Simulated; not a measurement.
The crystal is ReS2 (P-1).

The cell holds 24 atoms: 8 Re and 16 S. Its edges and angles: a = 6.299 Å, b = 6.403 Å, c = 12.465 Å, α = 76.1°, β = 89.6°, γ = 61.2°.

```yaml
crystal:
  lattice:
    - [6.29895, -0.00647, -0.00617]
    - [3.08751, 5.60958, 0.00843]
    - [0.11272, 3.34749, 12.00625]
  atoms:
    - { symbol: Re, position: [0.18751, 0.06517, 0.24598] }
    - { symbol: Re, position: [0.31246, 0.43474, 0.25401] }
    - { symbol: Re, position: [0.76173, 0.03641, 0.24876] }
    - { symbol: Re, position: [0.68754, 0.56526, 0.74599] }
    - { symbol: Re, position: [0.81249, 0.93483, 0.75402] }
    - { symbol: Re, position: [0.26176, 0.53650, 0.74877] }
    - { symbol: Re, position: [0.73824, 0.46350, 0.25123] }
    - { symbol: Re, position: [0.23827, 0.96359, 0.75124] }
    - { symbol: S, position: [0.90629, 0.71288, 0.15215] }
    - { symbol: S, position: [0.60146, 0.77916, 0.87968] }
    - { symbol: S, position: [0.36404, 0.75275, 0.13858] }
    - { symbol: S, position: [0.14468, 0.72171, 0.89439] }
    - { symbol: S, position: [0.35535, 0.77837, 0.60562] }
    - { symbol: S, position: [0.13593, 0.74716, 0.36141] }
    - { symbol: S, position: [0.63596, 0.24725, 0.86142] }
    - { symbol: S, position: [0.86407, 0.25284, 0.63859] }
    - { symbol: S, position: [0.10142, 0.27908, 0.37966] }
    - { symbol: S, position: [0.59369, 0.78703, 0.34783] }
    - { symbol: S, position: [0.09371, 0.28712, 0.84785] }
    - { symbol: S, position: [0.40631, 0.21297, 0.65217] }
    - { symbol: S, position: [0.85532, 0.27829, 0.10561] }
    - { symbol: S, position: [0.64465, 0.22163, 0.39438] }
    - { symbol: S, position: [0.39854, 0.22084, 0.12032] }
    - { symbol: S, position: [0.89858, 0.72092, 0.62034] }
```

The structure was relaxed with LDA. The runs that relaxed it are not among those shown. Spin-orbit coupling is left out unless a run names it. PAW set soft_2, made with PBE.

Gaps computed with an electronic-structure code without a self-energy: LDA 1.21 eV and PBE0 2.49 eV.

Question: What gap should G0W0 on LDA give (4×4×2 mesh, 1266 empty bands, screening to 120 eV, default PAW files)?

About 1.68 eV: on its mesh the run moves the gap from 1.21 eV by +0.48 eV. Among the scalar-relativistic levels given, LDA is nearest (−0.47 eV). Bands and cutoff are finite, so the gap is not at the basis limit. The miss can reach some tenths of an eV and take either sign; the mesh is an error of its own. The runs have no spin polarisation. For a closed low-spin shell that is the natural state; where a d or f shell is open it is a constraint, and the gap is then not the crystal's own. With d states at the gap, one-shot GW leans hard on its start. The many-body steps are scalar-relativistic: spin-orbit coupling is not in them.

Run times and hardware (ReS2, 24 atoms, k-mesh 4×4×2, cutoff 420 eV), all on 1 × NVIDIA GB200 (shared by up to 2 runs) with 32 threads of Arm Neoverse V2, shared host:

| run | level | empty bands | screening cutoff | frequencies | wall time |
| --- | --- | --- | --- | --- | --- |
| SCF and bands | LDA | – | – | – | 3.6 s |
| G0W0 | LDA | 1266 | 120 eV | contour deformation | 3.7 min |
| SCF and bands | PBE0 | – | – | – | 41 s |

[Paths, hosts, dates, memory and timing lines, banners, echoed tables and standing remarks are left out of the program output.]

[Logs are printed without paths, hosts, clocks, repeated set-up lines and the standing remarks that a program may print on its own settings, such as how far it seeks lower states.]

[Runs of the session that timed out or met a known fault of the program may be left out.]

[Cells called generated may have been cut or substituted from an entry of the Crystallography Open Database or the Materials Project.]

[Hosts, paths, dates, database ids (printed as entryN), source tags and the programs' standing remarks are cut or masked in the printed files.]
